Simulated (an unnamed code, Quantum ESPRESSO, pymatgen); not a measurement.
# Cr2CdSe4: relaxed cells against the measured structure, part 2 of 2

A determination of Cr2CdSe4 (Kristallografiya 36 612 1991; from the Crystallography Open Database) has the symmetry Fd-3m by its coordinates and, in the standard setting, a = 10.7310 Å; the temperature isn't stated. Of 1 other database entry left by a screen for date, conditions and known doubts (one for each paper, copies merged, outliers from papers on other subjects dropped), 1 agrees within 0.3 % on the edges; its volume differs by +0.2 %. The calculations give a static lattice, without the thermal and zero-point expansion that the measured cell holds, so a cell somewhat smaller than measured can be the better one. Measured, Cr2CdSe4 is ferro- or ferrimagnetic below 130 K (as quoted in arxiv:cond-mat/0701080), and the spin runs start from parallel moments. How near does each level of theory come, and at what cost?

Plane-wave DFT relaxations.

So far, conv a (Å): step 2 (PBEsol, the base run) 10.7; step 3 (PBEsol+U) 10.8; step 5 (LDA) 10.6.

### 6. PBEsol (QE, GBRV)

Level of this step: DFT, PBEsol, plane waves, GBRV 1.5 ultrasoft potentials, scalar-relativistic, ferromagnetic start, cell and ions relaxed at zero pressure, no thermal or zero-point expansion (Quantum ESPRESSO).

Another program, Quantum ESPRESSO, with other potentials tests how much of the PBEsol result belongs to the implementation.

File pw.in:

```
&control
  calculation = 'vc-relax'
  pseudo_dir = './'
  outdir = './tmp'
  disk_io = 'none'
  tstress = .true.
  tprnfor = .true.
  forc_conv_thr = 3.89e-04
  etot_conv_thr = 1.0e-4
  nstep = 60
/
&system
  ibrav = 0
  nat = 14
  ntyp = 3
  ecutwfc = 40
  ecutrho = 240
  occupations = 'smearing'
  smearing = 'fd'
  degauss = 0.00367
  nspin = 2
  starting_magnetization(1) = 0.60
/
&electrons
  conv_thr = 7.0e-08
  mixing_beta = 0.4
  electron_maxstep = 120
/
&ions
/
&cell
  press_conv_thr = 0.15
/
ATOMIC_SPECIES
  Cr 51.996 cr_pbesol_v1.5.uspp.F.UPF
  Cd 112.414 cd_pbesol_v1.uspp.F.UPF
  Se 78.971 se_pbesol_v1.uspp.F.UPF
CELL_PARAMETERS angstrom
  0.00000000 5.36550000 5.36550000
  5.36550000 0.00000000 5.36550000
  5.36550000 5.36550000 0.00000000
ATOMIC_POSITIONS crystal
  Cr 0.12500000 0.12500000 0.12500000
  Cr 0.62500000 0.12500000 0.12500000
  Cr 0.12500000 0.12500000 0.62500000
  Cr 0.12500000 0.62500000 0.12500000
  Cd 0.75000000 0.75000000 0.75000000
  Cd 0.50000000 0.50000000 0.50000000
  Se 0.88920000 0.88920000 0.88920000
  Se 0.91760000 0.36080000 0.36080000
  Se 0.88920000 0.88920000 0.33240000
  Se 0.36080000 0.91760000 0.36080000
  Se 0.33240000 0.88920000 0.88920000
  Se 0.36080000 0.36080000 0.36080000
  Se 0.88920000 0.33240000 0.88920000
  Se 0.36080000 0.36080000 0.91760000
K_POINTS automatic
  5 5 5 0 0 0
```

Run with:

```sh
OMP_NUM_THREADS=1 mpirun -n 4 pw.x -nk 4 -in pw.in > pw.x.log
```

Numbers of over 12 decimals in the logs are rounded to 6 here.

Output:

```text
Program PWSCF v.7.5 starts

     This program is part of the open-source Quantum ESPRESSO suite
     for quantum simulation of materials; please cite
         "P. Giannozzi et al., J. Phys.:Condens. Matter 21 395502 (2009);
         "P. Giannozzi et al., J. Phys.:Condens. Matter 29 465901 (2017);
         "P. Giannozzi et al., J. Chem. Phys. 152 154105 (2020);
          URL
[...]
0.00000000  -0.00000071   0.00000000            0.00       -0.10        0.00
   0.00000000   0.00000000  -0.00000071            0.00        0.00       -0.10

     Message from routine punch:
     Nothing written, as per user request (disk_io='none')

     [... timings left out ...]
=------------------------------------------------------------------------------=
   JOB DONE.
=------------------------------------------------------------------------------=
[key lines of the parts left out:]
!    total energy              =   -1277.48675946 Ry
total magnetization       =    11.99 Bohr mag/cell
the Fermi energy is     8.0404 ev
convergence has been achieved in  15 iterations
```

Conventional cell: a = 10.6797 Å (-0.48 %); volume 21.751 Å³ an atom; total moment 11.99 μB a primitive cell.

PBEsol (QE, GBRV): volume error -1.4 %, against -1.5 % for PBEsol; the edges move by 0.04 % at most.

### 7. PBEsol-D3(BJ)

A dispersion term is added to PBEsol, to see how much it pulls the cell in.

File input.yaml:

```yaml
crystal:
  lattice:
    - [0.0, 5.3655, 5.3655]
    - [5.3655, 0.0, 5.3655]
    - [5.3655, 5.3655, 0.0]
  atoms:
    - { symbol: Cr, position: [0.125, 0.125, 0.125], spin: 3.0 }
    - { symbol: Cr, position: [0.625, 0.125, 0.125], spin: 3.0 }
    - { symbol: Cr, position: [0.125, 0.125, 0.625], spin: 3.0 }
    - { symbol: Cr, position: [0.125, 0.625, 0.125], spin: 3.0 }
    - { symbol: Cd, position: [0.75, 0.75, 0.75] }
    - { symbol: Cd, position: [0.5, 0.5, 0.5] }
    - { symbol: Se, position: [0.8892, 0.8892, 0.8892] }
    - { symbol: Se, position: [0.9176, 0.3608, 0.3608] }
    - { symbol: Se, position: [0.8892, 0.8892, 0.3324] }
    - { symbol: Se, position: [0.3608, 0.9176, 0.3608] }
    - { symbol: Se, position: [0.3324, 0.8892, 0.8892] }
    - { symbol: Se, position: [0.3608, 0.3608, 0.3608] }
    - { symbol: Se, position: [0.8892, 0.3324, 0.8892] }
    - { symbol: Se, position: [0.3608, 0.3608, 0.9176] }
magnetization:
  spin_polarized: true
kpoints:
  mp_grid: { grid: [5, 5, 5] }
scf:
  occupations: { method: fermi_dirac, width: 0.05 }
hamiltonian:
  xc: pbesol
  pseudopotentials: { kind: paw, paw: { folder: soft_1 }, xc_functional: pbe }
  dispersion: d3bj
relax:
  f_tol: 0.01
  max_steps: 60
  cell: { stress_tol: 0.02 }
output:
  forces: true
  stress: true
```

Run with:

```sh
dft run input.yaml --threads 4 --pin off --max-ram 8192MiB --backend cpu --events-out ev --progress --plain --runs-dir out
```

Output:

```text
[...]
Crystal: 14 atoms, lattice volume = 308.930 Å³
Basis set: ecut = 420 eV, 5985 PW (Γ), exchange–correlation on 108×108×108 points (8 copies of the dense FFT grid, shifted against one another)
Bands: 142, of which v1, the nominal top of the filled ones, is band 112 counted from 1 (111 counted from 0)
Symmetry: 48 space group operations
[...]
- { symbol: Se, position: [0.919739, 0.360087, 0.360087] }
    - { symbol: Se, position: [0.889913, 0.889913, 0.330261] }
    - { symbol: Se, position: [0.360087, 0.919739, 0.360087] }
    - { symbol: Se, position: [0.330261, 0.889913, 0.889913] }
    - { symbol: Se, position: [0.360087, 0.360087, 0.360087] }
    - { symbol: Se, position: [0.889913, 0.330261, 0.889913] }
    - { symbol: Se, position: [0.360087, 0.360087, 0.919739] }
[key lines of the parts left out:]
SCF converged after 11 iterations
Magnetization: 11.9848 μB (117.9924 up, 106.0076 down)
Free energy (F): -73171.254914 eV
Fermi energy:    10.308851 eV
P = ⅓ Tr σ = 0.0059 GPa (0.059 kbar)
```

Run time: 78 s. Hardware: 4 threads; peak memory 1.7 GiB.

Conventional cell: a = 10.5441 Å (-1.74 %); volume 20.933 Å³ an atom; total moment 11.98 μB a primitive cell.

PBEsol-D3(BJ): volume error -5.1 %, against -1.5 % for PBEsol; the edges move by 1.23 % at most.

### 8. r2SCAN-D4

r2SCAN-D4 changes the functional and adds a dispersion term at once. The cutoff is 500 eV.

input.yaml, as its differences from that of step 7:

```diff
@@ -27,5 +27,5 @@
 hamiltonian:
-  xc: pbesol
-  pseudopotentials: { kind: paw, paw: { folder: soft_1 }, xc_functional: pbe }
-  dispersion: d3bj
+  xc: r2scan
+  pseudopotentials: { kind: paw, paw: { folder: soft_1 } }
+  dispersion: d4
 relax:
```

Output:

```text
[...]
Crystal: 14 atoms, lattice volume = 308.930 Å³
Basis set: ecut = 500 eV, 7799 PW (Γ), exchange–correlation on 240×240×240 points (64 copies of the dense FFT grid, shifted against one another)
Bands: 142, of which v1, the nominal top of the filled ones, is band 112 counted from 1 (111 counted from 0)
Symmetry: 48 space group operations
[...]
- { symbol: Se, position: [0.918371, 0.360543, 0.360543] }
    - { symbol: Se, position: [0.889457, 0.889457, 0.331629] }
    - { symbol: Se, position: [0.360543, 0.918371, 0.360543] }
    - { symbol: Se, position: [0.331629, 0.889457, 0.889457] }
    - { symbol: Se, position: [0.360543, 0.360543, 0.360543] }
    - { symbol: Se, position: [0.889457, 0.331629, 0.889457] }
    - { symbol: Se, position: [0.360543, 0.360543, 0.918371] }
[key lines of the parts left out:]
SCF converged after 13 iterations
Magnetization: 12.0000 μB (118.0000 up, 106.0000 down)
Free energy (F): -73906.242879 eV
Fermi energy:    9.429087 eV
P = ⅓ Tr σ = 0.0132 GPa (0.132 kbar)
```

Wall time 2.1 min (4 threads); peak memory 2.7 GiB; 8 min of CPU time.

The PAW files were generated with PBE; the program regenerates their frozen core for this functional.

Conventional cell: a = 10.7638 Å (+0.31 %); volume 22.270 Å³ an atom; total moment 12.00 μB a primitive cell.

r2SCAN-D4: volume error +0.9 %, against -1.5 % for PBEsol; the edges move by 0.83 % at most.

### 9. Side by side

```csv
run,Δa (%),ΔV (%),largest atom shift from the start (Å),wall time
PBEsol,-0.52,-1.5,0.022,70 s
PBEsol+U (Cr 3.5 eV),+0.55,+1.7,0.005,97 s
LDA,-1.67,-4.9,0.020,74 s
"PBEsol (QE, GBRV)",-0.48,-1.4,0.024,-
PBEsol-D3(BJ),-1.74,-5.1,0.013,78 s
r2SCAN-D4,+0.31,+0.9,0.005,2.1 min
```

Shifts are changes of fractional coordinates times the final cell. The unnamed code times are on 4 threads of Intel Xeon Platinum 8488C (Sapphire Rapids), shared host.

### 10. What came out

| Item | Value |
| --- | --- |
| measured volume | 22.066 Å³ an atom |
| range over the levels shown, base settings | -5.1 to +1.7 % |
| a, r2SCAN-D4 | 10.7638 Å (measured 10.7310 Å) |

Among the levels shown here at base settings, second runs of a level in another program or with other potentials apart, nearest the measured volume is r2SCAN-D4 (+0.9 %) and furthest PBEsol-D3(BJ) (-5.1 %). Thermal and zero-point motion add to the measured volume, from a few tenths of a percent in stiff or open networks to a few percent in soft salts, soft metals and crystals of the lightest elements, and a static lattice lacks it, so the fair target lies somewhat below the measured value, by an amount that wasn't calculated. The other entries differ from the reference by up to 0.2 % in volume. The order among levels that lie close together is therefore not settled, and convergence was looked at for the base level at most. PBEsol adds 3.4 points of volume to LDA, and both lie below the measurement. Dispersion changes the volume by -3.6 points in PBEsol-D3(BJ). PBEsol (QE, GBRV) lands +0.1 points from the PBEsol run in the unnamed code; its own cutoff and mesh weren't tested. The U moves the volume by +3.2 points, the total moment from 11.99 to 12.00 μB and the absolute one from 13.67 to 16.50 μB; what a given U does depends on the projectors. Measured, Cr2CdSe4 is ferro- or ferrimagnetic below 130 K (as quoted in arxiv:cond-mat/0701080), so the room-temperature cell is that of the paramagnetic state. A ferromagnetic start can stand for the ordered state, though other arrangements of the moments weren't tried, and the measured cell holds disordered moments. No denser mesh or higher cutoff was run at the base level, so convergence in that isn't shown. Among the unnamed-code levels shown, wall times run from 70 s (PBEsol) to 2.1 min (r2SCAN-D4); they depend on the number of relaxation steps and on a shared host as well as on the functional. The series held 3 more runs that this account leaves out, of which 1 didn't finish. A further level at base settings is among them, so «nearest», «furthest» and the ranges hold for the levels shown alone.

[Logs are printed without paths, hosts, clocks, repeated set-up lines and the standing remarks that a program may print on its own settings, such as how far it seeks lower states.]

[Hosts, paths, dates, database ids (printed as entryN), source tags and the programs' standing remarks are cut or masked in the printed files.]

[Quantum ESPRESSO's closing line is left out.]
